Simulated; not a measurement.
**How well the gap of AlN (P6_3mc) can be computed**

The study climbs from cheap functionals to G0W0 on AlN (P6_3mc) and then asks what each convergence step is worth.

Program: an electronic-structure code. Level of theory: density functionals, hybrids, G0W0, plane waves, PAW. Results are calculated unless marked as measured.

The database entry behind the starting cell differs from later determinations by our own check (inner coordinate u about 0.002 short), so it need not match the best structure at ambient conditions.

## Step 1: The structure

It takes space group P6_3mc (No. 186, hexagonal). Conventional cell: a = 3.113 Å, b = 3.113 Å, c = 4.981 Å, α = 90.00°, β = 90.00°, γ = 120.00°. Nearest to Al lie 4 N at 1.89 Å. Nearest to N lie 4 Al at 1.89 Å. Farther neighbours and most contacts between anions are not listed.

The cell and positions come from the Crystallography Open Database and are kept as given unless a step says otherwise. The default PAW set here is soft_1. Its files were made with PBE; for other functionals the partial waves and projectors stay those of PBE.

## Step 2: PBE bands

The cheap functional maps the bands first; the places of the edges decide which points the dearer methods must see.

This step: DFT, PBE, plane waves, PAW.

input.yaml

```yaml
crystal:
  lattice:
    - [3.113, 0.0, 0.0]
    - [-1.5565, 2.695937082, 0.0]
    - [0.0, 0.0, 4.981]
  atoms:
    - { symbol: Al, position: [0.3333333333, 0.6666666667, 0.0] }
    - { symbol: Al, position: [0.6666666667, 0.3333333333, 0.5] }
    - { symbol: "N", position: [0.3333333333, 0.6666666667, 0.38] }
    - { symbol: "N", position: [0.6666666667, 0.3333333333, 0.88] }
kpoints:
  mp_grid: { grid: [12, 12, 6] }
  band_path:
    path:
      - [[0.0, 0.0, 0.0], [0.5, 0.0, 0.0], [0.33333333, 0.33333333, 0.0], [0.0, 0.0, 0.0], [0.0, 0.0, 0.5], [0.5, 0.0, 0.5], [0.33333333, 0.33333333, 0.5], [0.0, 0.0, 0.5]]
      - [[0.5, 0.0, 0.5], [0.5, 0.0, 0.0]]
      - [[0.33333333, 0.33333333, 0.5], [0.33333333, 0.33333333, 0.0]]
    npoints: 10
hamiltonian:
  xc: pbe
  pseudopotentials: { kind: paw, paw: { folder: "./paw" } }
scf:
  occupations: { method: fermi_dirac, width: 0.02 }
  n_extra_bands: 5
output:
  eigenvalues: true
  write_density: true
  write_potential: true
  elf: true
  volumetric_format: npy
```

Launch:

```bash
dft run input.yaml --threads 3 --pin off --max-ram 92160MiB --backend cuda --events-out ev --progress --plain --runs-dir out --devices 1 --max-vram 13GiB
```

Numbers of over 12 decimals in the logs are rounded to 6 here.

The log of the run:

```text
scf.n_extra_bands = 5 over 8 filled bands (N_el = 16.0): the run solves 13 bands
GPUs: using 1 of 1 available (devices: 1).
Engine: dft, x86_64-unknown-linux-gnu
Pseudopotentials: kind: paw
Pseudopotential: Al, paw, valence charge 3, recommended cutoff 420 eV (normal), <dir>
Pseudopotential: N, paw, valence charge 5, recommended cutoff 420 eV (normal), <dir>
Functional definition: PBE
  parameter kappa = 0.804
  parameter beta = 0.066725
  exchange = pbe_x(kappa = kappa, mu = beta*pi^2/3)
  correlation = pbe_c(beta = beta)
device memory: the entry about to start is reckoned to put 1.8 GiB on a device that reports 75.5 GiB free (of which the cap on the GPU budget leaves the run 13.0 GiB)
GPU FFT provider: cuFFT
GPU libraries: cuBLAS 13.8.2, cuFFT 12.4.0, cuSOLVER 12.3.4
Crystal: 4 atoms, lattice volume = 41.803 Å³
Basis set: ecut = 420 eV, 809 PW (Γ)
Bands: 13, of which v1, the nominal top of the filled ones, is band 8 counted from 1 (7 counted from 0)
Symmetry: 12 space group operations
Space group: P63mc (ITA 186), of the structure as read, at distance tolerance 3.5e-5 Å
k-points: 76 of 864 (time reversal used)
Non-local potential: Al, projectors of the file, l = 0: 2, l = 1: 2, l = 2: 1
Non-local potential: N, projectors of the file, l = 0: 2, l = 1: 2, l = 2: 1
PAW form: soft (Blöchl's): semilocal exchange-correlation on the pseudo side does not see the compensation charge
PAW one-centre angular grid: Al, 110 points (default); XC on 64 Gauss nodes
PAW one-centre angular grid: N, 110 points (default); XC on 64 Gauss nodes
Initial density: superposition of atomic densities (chi_scale 0.1, normalization cell, long waves kept (reshape's long-wave potential 0.00 eV rms))
Initial wavefunctions: pseudopotential atomic-orbital guess
GPU buffer pool allocated for 20736 grid points (all kernels)
GPU transforms: local potential and band sums: pruned to the plane-wave sphere, on 24×24×36
Functional: x = pbe(κ = 0.804, μ = 0.219515), c = pbe(β = 0.066725)
SCF iter   1: F=—  HF=-1851.407465 eV  |F-HF|=—  |Δ(HF+E_count)|=         —  Δρ=1.39e-1  dr2=9.84e0  ethr=3.10e-3  ⟨swp⟩=5.4  Hψ=6031  notcnv=0
preconditioner: auto → none  [insulator: Δε(μ)=5.473 eV  Ē_g=14.938 eV  σ=0.020 eV  W_gap=1.00  n_scr=2 (ndim 8)  ℏωp=23.0 eV  f_vac=0.000  D(μ)=0.00/eV (n_scr^D=0)  ε∞_Penn≈3.4]
SCF iter   2: F=—  HF=-1848.635970 eV  |F-HF|=—  |Δ(HF+E_count)|=    2.77e0  Δρ=3.71e-2  dr2=5.29e-1  ethr=3.10e-3  ⟨swp⟩=2.9  Hψ=2684  notcnv=0  defer=76
SCF iter   3: F=—  HF=-1848.513807 eV  |F-HF|=—  |Δ(HF+E_count)|=   1.22e-1  Δρ=1.25e-2  dr2=3.90e-2  ethr=3.10e-3  ⟨swp⟩=1.7  Hψ=1619  notcnv=0  defer=76
SCF iter   4: F=—  HF=-1848.509472 eV  |F-HF|=—  |Δ(HF+E_count)|=   4.34e-3  Δρ=4.77e-4  dr2=3.95e-5  ethr=2.44e-4  ⟨swp⟩=2.2  Hψ=1301  notcnv=0  defer=76
SCF iter   5: F=—  HF=-1848.509524 eV  |F-HF|=—  |Δ(HF+E_count)|=   5.21e-5  Δρ=6.59e-5  dr2=5.04e-7  ethr=2.47e-7  ⟨swp⟩=2.2  Hψ=1555  notcnv=0  defer=76
SCF iter   6: F=-1848.509524 eV  HF=-1848.509524 eV  |F-HF|=5.26e-9  |Δ(HF+E_count)|=   5.05e-7  Δρ=5.25e-6  dr2=7.48e-9  ethr=6.25e-10  ⟨swp⟩=7.0  Hψ=4945  notcnv=0
SCF 1 converged in 6 iterations: F = -1848.509524 eV  dr2 = 7.48e-9
[...]
device memory: the entry about to start is reckoned to put 1.2 GiB on a device that reports 75.1 GiB free (of which the cap on the GPU budget leaves the run 13.0 GiB)
NSCF: frozen V_eff on 93 k-points, pencils in batches of 32, up to order 60
SCF converged after 6 iterations
Free energy (F): -1848.509524 eV
Harris-Foulkes:  -1848.509524 eV  (|F-HF|=5.26e-9)
Internal energy: -1848.509524 eV  (E = F + TS)
E sigma→0 (E₀):  -1848.509524 eV
Fermi energy:    9.225243 eV
--- Per-component energies (eV) ---
  E_band       = 30.277814
  E_kinetic    = 313.402400
  E_local      = -420.938915  (includes V_loc(G=0)·N_el)
  E_nonlocal   = 89.112797
  E_hartree    = 155.474996
  E_xc         = -198.150829
  E_vxc        = -214.039725  (∫ρ·V_xc dr)
  E_paw        = -1195.748484  (= ΣΔE_a)
  E_vpaw       = -48.208802  (= ΣTr[D̂ρ^β])
  E_aug_tail   = 0.001782  (compensation charges beyond the density's cutoff)
  E_ewald      = -591.663270
  E_smearing   = -0.000000  (= −TS)
  E_closure    = -0.000000  (closes the sum)
  Σ components = -1848.509524   (vs F -1848.509524, Δ=0.00e0)
--- Band table (eV; the first three rows and the last of 76) ---
  k-point 0: bands = [... 4 lower, 6.2838, 6.9322, 6.9322, 7.1117, 11.3254, 13.7809, 17.7266, 18.2820, ... 1 higher]
  k-point 1: bands = [... 4 lower, 6.3250, 6.5133, 6.8862, 6.8862, 11.8171, 13.8474, 17.5535, 18.2490, ... 1 higher]
  k-point 2: bands = [... 4 lower, 6.4388, 6.4388, 6.7628, 6.7628, 12.7683, 13.9055, 17.2818, 18.2961, ... 1 higher]
  k-point 75: bands = [... 4 lower, 3.2955, 3.2955, 6.3350, 6.3350, 14.5440, 14.5440, 14.9797, 14.9797, ... 1 higher]
```

Run time: 5.8 s. Hardware: 1 × NVIDIA H100 80GB HBM3 (shared by 6 runs) with 3 threads of AMD EPYC 7R13 (Zen 3), shared host; peak memory 0.9 GiB.

In the SCF lines HF is the Harris–Foulkes energy and dr2 the Hartree energy of the density residual, in eV; the loop may stop once dr2 is under the threshold and the program's other checks hold. Hψ counts applications of the Hamiltonian.

This step gave:

```
filled bands         : 8
gap                  : 4.214 eV
valence top at       : Γ
conduction bottom at : Γ
least direct gap     : 4.214 eV
```

The gap is direct, at Γ.

Electronic bands along the path, in eV, zero at the top of the highest nominally filled band; v1 is the highest filled band, c1 the lowest empty one:

```csv
point,v4,v3,v2,v1,c1,c2,c3,c4
Γ,-0.83,-0.18,-0.18,0.00,4.21,6.67,10.61,11.17
halfway,-2.43,-1.53,-0.43,-0.38,6.21,7.62,8.09,10.05
M,-3.32,-2.05,-1.76,-0.65,5.82,5.83,8.21,10.30
halfway,-3.07,-2.96,-1.85,-1.49,5.53,7.15,8.88,10.08
K,-3.75,-2.41,-2.36,-2.36,5.07,8.37,9.69,9.69
halfway,-3.34,-1.66,-0.86,-0.59,6.85,7.47,8.56,9.14
Γ,-0.83,-0.18,-0.18,0.00,4.21,6.67,10.61,11.17
halfway,-0.74,-0.74,-0.28,-0.28,5.17,6.79,10.29,11.14
A,-0.51,-0.51,-0.51,-0.51,6.47,6.47,10.35,10.35
halfway,-1.57,-1.57,-1.01,-1.01,6.55,6.55,9.52,9.52
L,-1.43,-1.43,-1.35,-1.35,5.33,5.33,9.29,9.29
halfway,-2.71,-2.71,-0.91,-0.91,6.18,6.18,9.23,9.23
H,-3.82,-3.82,-0.78,-0.78,7.43,7.43,7.87,7.87
halfway,-1.80,-1.80,-1.19,-1.19,6.74,6.74,9.49,9.49
A,-0.51,-0.51,-0.51,-0.51,6.47,6.47,10.35,10.35
jump to L,-1.43,-1.43,-1.35,-1.35,5.33,5.33,9.29,9.29
halfway,-2.54,-1.88,-1.18,-0.90,5.09,5.92,9.36,9.47
M,-3.32,-2.05,-1.76,-0.65,5.82,5.83,8.21,10.30
jump to H,-3.82,-3.82,-0.78,-0.78,7.43,7.43,7.87,7.87
halfway,-4.41,-2.90,-1.46,-1.46,5.91,8.22,8.69,8.69
K,-3.75,-2.41,-2.36,-2.36,5.07,8.37,9.69,9.69
```

Valence density in the ac plane at fractional y = 0.333, with atoms of Al and N within 0.2 Å of it. It is the smooth field of the valence electrons, not physical close to the nuclei.

Ten even steps from '0' (0.1 e/Å³) to '9' (3.5 e/Å³):
```
0000001236786421
1000001258999631
1000001369999732
0000001258999631
0000001236887421
0000000123443210
0000000012222110
0000000001111100
0000000000000000
0000000000000000
0000000000000000
0000000000000000
0000000000000000
1111110000000000
1111110000000000
0111110000000000
0011100000000000
0000000000000000
0000000000000000
0000000000000000
0000000000000000
0000000000000000
0000000000000000
0000000011111110
0000000123443211
```
Columns run along a (3.1 Å), rows up along c (5.0 Å). Atoms in or near the plane, at fractional coordinates: Al at (0.67, 0.50), N at (0.67, 0.88).

ELF in the ac plane at fractional y = 0.333, with atoms of Al and N within 0.2 Å of it. It is the smooth field of the valence electrons, not physical close to the nuclei.

Values, 22 rows by 16 columns, each cell a mean:
```
0.73 0.47 0.20 0.16 0.35 0.66 0.80 0.85 0.83 0.74 0.59 0.55 0.69 0.81 0.85 0.82
0.73 0.48 0.22 0.17 0.37 0.67 0.81 0.84 0.80 0.56 0.24 0.18 0.45 0.75 0.84 0.82
0.69 0.44 0.20 0.16 0.34 0.62 0.78 0.82 0.77 0.49 0.16 0.11 0.37 0.71 0.82 0.80
0.61 0.36 0.17 0.14 0.27 0.53 0.72 0.79 0.79 0.66 0.47 0.43 0.60 0.76 0.80 0.75
0.49 0.26 0.12 0.10 0.19 0.41 0.63 0.75 0.81 0.81 0.78 0.78 0.80 0.82 0.78 0.67
0.34 0.16 0.08 0.07 0.13 0.28 0.49 0.68 0.79 0.85 0.87 0.87 0.86 0.82 0.72 0.56
0.20 0.11 0.07 0.07 0.09 0.17 0.32 0.53 0.71 0.82 0.87 0.87 0.84 0.76 0.60 0.38
0.15 0.12 0.11 0.11 0.12 0.14 0.18 0.28 0.42 0.55 0.61 0.61 0.58 0.47 0.32 0.20
0.21 0.25 0.27 0.27 0.26 0.23 0.19 0.14 0.10 0.10 0.12 0.13 0.11 0.10 0.12 0.17
0.42 0.47 0.49 0.49 0.48 0.44 0.34 0.17 0.05 0.01 0.04 0.06 0.01 0.02 0.10 0.28
0.62 0.66 0.65 0.65 0.65 0.63 0.54 0.30 0.09 0.01 0.15 0.21 0.02 0.03 0.18 0.49
0.72 0.73 0.72 0.72 0.72 0.72 0.66 0.45 0.17 0.02 0.07 0.10 0.01 0.06 0.34 0.64
0.73 0.74 0.73 0.73 0.73 0.73 0.68 0.53 0.26 0.07 0.02 0.02 0.02 0.14 0.45 0.67
0.69 0.71 0.71 0.71 0.71 0.69 0.64 0.52 0.32 0.13 0.04 0.03 0.07 0.22 0.47 0.63
0.61 0.65 0.66 0.66 0.65 0.62 0.55 0.44 0.30 0.17 0.10 0.09 0.12 0.23 0.39 0.53
0.49 0.56 0.59 0.59 0.57 0.51 0.42 0.31 0.21 0.14 0.09 0.08 0.11 0.16 0.26 0.38
0.34 0.43 0.49 0.50 0.46 0.37 0.27 0.18 0.12 0.09 0.08 0.08 0.08 0.10 0.15 0.23
0.20 0.28 0.35 0.36 0.31 0.24 0.17 0.12 0.10 0.09 0.09 0.09 0.09 0.09 0.11 0.14
0.15 0.17 0.20 0.21 0.19 0.16 0.15 0.16 0.18 0.21 0.23 0.23 0.22 0.19 0.16 0.15
0.21 0.15 0.12 0.12 0.14 0.19 0.27 0.35 0.42 0.47 0.50 0.50 0.48 0.44 0.38 0.29
0.41 0.22 0.11 0.10 0.17 0.34 0.52 0.62 0.68 0.71 0.71 0.71 0.71 0.69 0.65 0.56
0.63 0.36 0.15 0.12 0.27 0.54 0.72 0.79 0.81 0.80 0.78 0.78 0.79 0.81 0.80 0.75
```
Columns run along a (3.1 Å), rows up along c (5.0 Å). Atoms in or near the plane, at fractional coordinates: Al at (0.67, 0.50), N at (0.67, 0.88).

## Step 3: LDA

Another semilocal functional, at almost no cost, to see the spread among them.

This step: DFT, LDA, plane waves, PAW.

input.yaml

```yaml
crystal:
  lattice:
    - [3.113, 0.0, 0.0]
    - [-1.5565, 2.695937082, 0.0]
    - [0.0, 0.0, 4.981]
  atoms:
    - { symbol: Al, position: [0.3333333333, 0.6666666667, 0.0] }
    - { symbol: Al, position: [0.6666666667, 0.3333333333, 0.5] }
    - { symbol: "N", position: [0.3333333333, 0.6666666667, 0.38] }
    - { symbol: "N", position: [0.6666666667, 0.3333333333, 0.88] }
kpoints:
  mp_grid: { grid: [12, 12, 6] }
  band_path:
    path:
      - [0.0, 0.0, 0.0]
      - [0.5, 0.0, 0.0]
      - [0.33333333, 0.33333333, 0.0]
      - [0.0, 0.0, 0.5]
      - [0.5, 0.0, 0.5]
      - [0.33333333, 0.33333333, 0.5]
    npoints: 1
hamiltonian:
  xc: lda
  pseudopotentials: { kind: paw, paw: { folder: "./paw" } }
scf:
  occupations: { method: fixed }
  n_extra_bands: 5
output:
  eigenvalues: true
```

The log of the run:

```text
Warning: <dir> the record states the generating functional pbe (its physics header spells it `PBE`), which answers neither for hamiltonian.xc's functional nor for the lda family's — results may be inconsistent (PPs are generated against a specific XC)
[...]
GPUs: using 1 of 1 available (devices: 1).
[...]
GPU FFT provider: cuFFT
GPU libraries: cuBLAS 13.8.2, cuFFT 12.4.0, cuSOLVER 12.3.4
[...]
--- Band table (eV; the first three rows and the last of 76) ---
  k-point 0: bands = [... 4 lower, 5.9824, 6.6363, 6.6363, 6.8145, 11.0521, 13.3701, 17.2930, 17.7869, ... 1 higher]
  k-point 1: bands = [... 4 lower, 6.0240, 6.2214, 6.5899, 6.5899, 11.5307, 13.4425, 17.1181, 17.7565, ... 1 higher]
  k-point 2: bands = [... 4 lower, 6.1386, 6.1386, 6.4653, 6.4653, 12.4566, 13.5236, 16.8328, 17.8016, ... 1 higher]
  k-point 75: bands = [... 4 lower, 2.9565, 2.9565, 6.0300, 6.0300, 14.1195, 14.1195, 14.5603, 14.5603, ... 1 higher]
[key lines of the parts left out:]
SCF converged after 7 iterations
Free energy (F): -1779.697148 eV
Fermi energy:    6.814548 eV
```

Elapsed: 13 s, on 1 × NVIDIA H100 80GB HBM3 (shared by 6 runs) with 3 threads; peak memory 0.81 GiB.

This step gave:

| Property | Result |
| --- | --- |
| gap | 4.238 eV |
| valence top at | Γ |
| conduction bottom at | Γ |
| least direct gap | 4.238 eV |

The gap stands +0.02 eV against PBE.

## Step 4: r2SCAN

r2SCAN sits between gradient functionals and hybrids in what it does to gaps, at little more than semilocal cost.

This step: DFT, r2SCAN, plane waves, PAW.

input.yaml, as its differences from that of step 3:

```diff
@@ -22,3 +22,3 @@
 hamiltonian:
-  xc: lda
+  xc: r2scan
   pseudopotentials: { kind: paw, paw: { folder: "./paw" } }
```

The log of the run:

```text
[...]
GPUs: using 1 of 1 available (devices: 1).
[...]
GPU FFT provider: cuFFT
GPU libraries: cuBLAS 13.8.2, cuFFT 12.4.0, cuSOLVER 12.3.4
Crystal: 4 atoms, lattice volume = 41.803 Å³
Basis set: ecut = 500 eV, 1087 PW (Γ), exchange–correlation on 96×96×160 points (64 copies of the dense FFT grid, shifted against one another)
[...]
--- Band table (eV; the first three rows and the last of 76) ---
  k-point 0: bands = [... 4 lower, 5.9957, 6.6607, 6.6607, 6.8516, 11.7030, 14.3324, 18.4222, 18.8706, ... 1 higher]
  k-point 1: bands = [... 4 lower, 6.0379, 6.2578, 6.6137, 6.6137, 12.1941, 14.3916, 18.2406, 18.8304, ... 1 higher]
  k-point 2: bands = [... 4 lower, 6.1548, 6.1548, 6.4872, 6.4872, 13.1756, 14.4201, 17.9614, 18.8729, ... 1 higher]
  k-point 75: bands = [... 4 lower, 2.9775, 2.9775, 6.0537, 6.0537, 15.0000, 15.0000, 15.5062, 15.5062, ... 1 higher]
[key lines of the parts left out:]
SCF converged after 7 iterations
Free energy (F): -1856.970621 eV
Fermi energy:    6.851644 eV
```

The job ended after 17 s (1 × NVIDIA H100 80GB HBM3 (shared by 6 runs) with 3 threads; peak memory 0.87 GiB).

Numbers from this step:

| Item | Value |
| --- | --- |
| gap | 4.851 eV |
| valence top at | Γ |
| conduction bottom at | Γ |
| least direct gap | 4.851 eV |

The gap stands +0.64 eV against PBE.

## Step 5: HSE06

The screened hybrid is the usual rung above semilocal functionals: a quarter of exact exchange, cut off beyond a few ångström.

This step: DFT, HSE06, plane waves, PAW.

input.yaml, as its differences from that of step 4:

```diff
@@ -11,3 +11,3 @@
 kpoints:
-  mp_grid: { grid: [12, 12, 6] }
+  mp_grid: { grid: [6, 6, 4] }
   band_path:
@@ -22,3 +22,3 @@
 hamiltonian:
-  xc: r2scan
+  xc: hse06
   pseudopotentials: { kind: paw, paw: { folder: "./paw" } }
```

The log of the run:

```text
[...]
GPUs: using 1 of 1 available (devices: 1).
[...]
davidson cushion auto → on  (no smearing: the cushion is to keep the highest requested band from converging to the state above it; pin scf.eigensolver.cushion to override)
[...]
GPU FFT provider: cuFFT
GPU libraries: cuBLAS 13.8.2, cuFFT 12.4.0, cuSOLVER 12.3.4
Crystal: 4 atoms, lattice volume = 41.803 Å³
Basis set: ecut = 420 eV, 809 PW (Γ)
[...]
Fermi energy:    6.194266 eV
[...]
--- Band table (eV; the first three rows and the last of 21) ---
  k-point 0: bands = [... 4 lower, 5.2845, 5.9996, 5.9996, 6.1943, 11.7751, 14.3474, 18.6563, 18.9858, ... 1 higher]
  k-point 1: bands = [... 4 lower, 5.3837, 5.3837, 5.8891, 5.8891, 12.7622, 14.4767, 18.2632, 18.9440, ... 1 higher]
  k-point 2: bands = [... 4 lower, 5.6307, 5.6307, 5.6307, 5.6307, 14.1525, 14.1525, 18.2343, 18.2343, ... 1 higher]
  k-point 20: bands = [... 4 lower, 2.0832, 2.0832, 5.3437, 5.3437, 15.1022, 15.1022, 15.5582, 15.5582, ... 1 higher]
[key lines of the parts left out:]
Free energy (F): -1849.437205 eV
```

Wall time 31 s (1 × NVIDIA H100 80GB HBM3 (shared by 6 runs) with 3 threads); peak memory 1.2 GiB; 9.7 s of CPU time.

Numbers from this step:

```
gap                  : 5.581 eV
valence top at       : Γ
conduction bottom at : Γ
least direct gap     : 5.581 eV
```

The gap stands +1.37 eV against PBE.

## Step 6: PBE0

PBE0 keeps its quarter of exact exchange at all distances, which suits crystals with ε∞ near 4 best.

This step: DFT, PBE0, plane waves, PAW.

input.yaml, as its differences from that of step 5:

```diff
@@ -22,3 +22,3 @@
 hamiltonian:
-  xc: hse06
+  xc: pbe0
   pseudopotentials: { kind: paw, paw: { folder: "./paw" } }
@@ -29 +29,5 @@
   eigenvalues: true
+  write_density: true
+  write_potential: true
+  elf: true
+  volumetric_format: npy
```

The log of the run:

```text
[...]
GPUs: using 1 of 1 available (devices: 1).
[...]
GPU FFT provider: cuFFT
GPU libraries: cuBLAS 13.8.2, cuFFT 12.4.0, cuSOLVER 12.3.4
Crystal: 4 atoms, lattice volume = 41.803 Å³
Basis set: ecut = 420 eV, 809 PW (Γ)
Bands: 13, of which v1, the nominal top of the filled ones, is band 8 counted from 1 (7 counted from 0)
Symmetry: 12 space group operations
[...]
k-points: 21 of 144 (time reversal used)
[...]
Fermi energy:    5.809995 eV
[...]
--- Band table (eV; the first three rows and the last of 21) ---
  k-point 0: bands = [... 4 lower, 4.8929, 5.6138, 5.6138, 5.8100, 12.1173, 14.7163, 19.0470, 19.3763, ... 1 higher]
  k-point 1: bands = [... 4 lower, 4.9923, 4.9923, 5.5014, 5.5014, 13.1178, 14.8466, 18.6529, 19.3343, ... 1 higher]
  k-point 2: bands = [... 4 lower, 5.2404, 5.2404, 5.2404, 5.2404, 14.5225, 14.5225, 18.6222, 18.6222, ... 1 higher]
  k-point 20: bands = [... 4 lower, 1.6637, 1.6637, 4.9533, 4.9533, 15.4821, 15.4821, 15.9359, 15.9359, ... 1 higher]
[key lines of the parts left out:]
Free energy (F): -1849.906127 eV
```

Elapsed: 32 s, on 1 × NVIDIA H100 80GB HBM3 (shared by 6 runs) with 3 threads; peak memory 1.2 GiB; 19 s of CPU time.

Numbers from this step:

| Item | Value |
| --- | --- |
| gap | 6.307 eV |
| valence top at | Γ |
| conduction bottom at | Γ |
| least direct gap | 6.307 eV |

The gap stands +2.09 eV against PBE.

(Part 1 of 3 ends here.)

[Paths, hosts, dates, memory and timing lines, banners, echoed tables and standing remarks are left out of the program output.]

[Logs are printed without paths, hosts, clocks, repeated set-up lines and the standing remarks that a program may print on its own settings, such as how far it seeks lower states.]

[Runs of the session that timed out or met a known fault of the program may be left out.]

[Cells called generated may have been cut or substituted from an entry of the Crystallography Open Database or the Materials Project.]

[Hosts, paths, dates, database ids (printed as entryN), source tags and the programs' standing remarks are cut or masked in the printed files.]
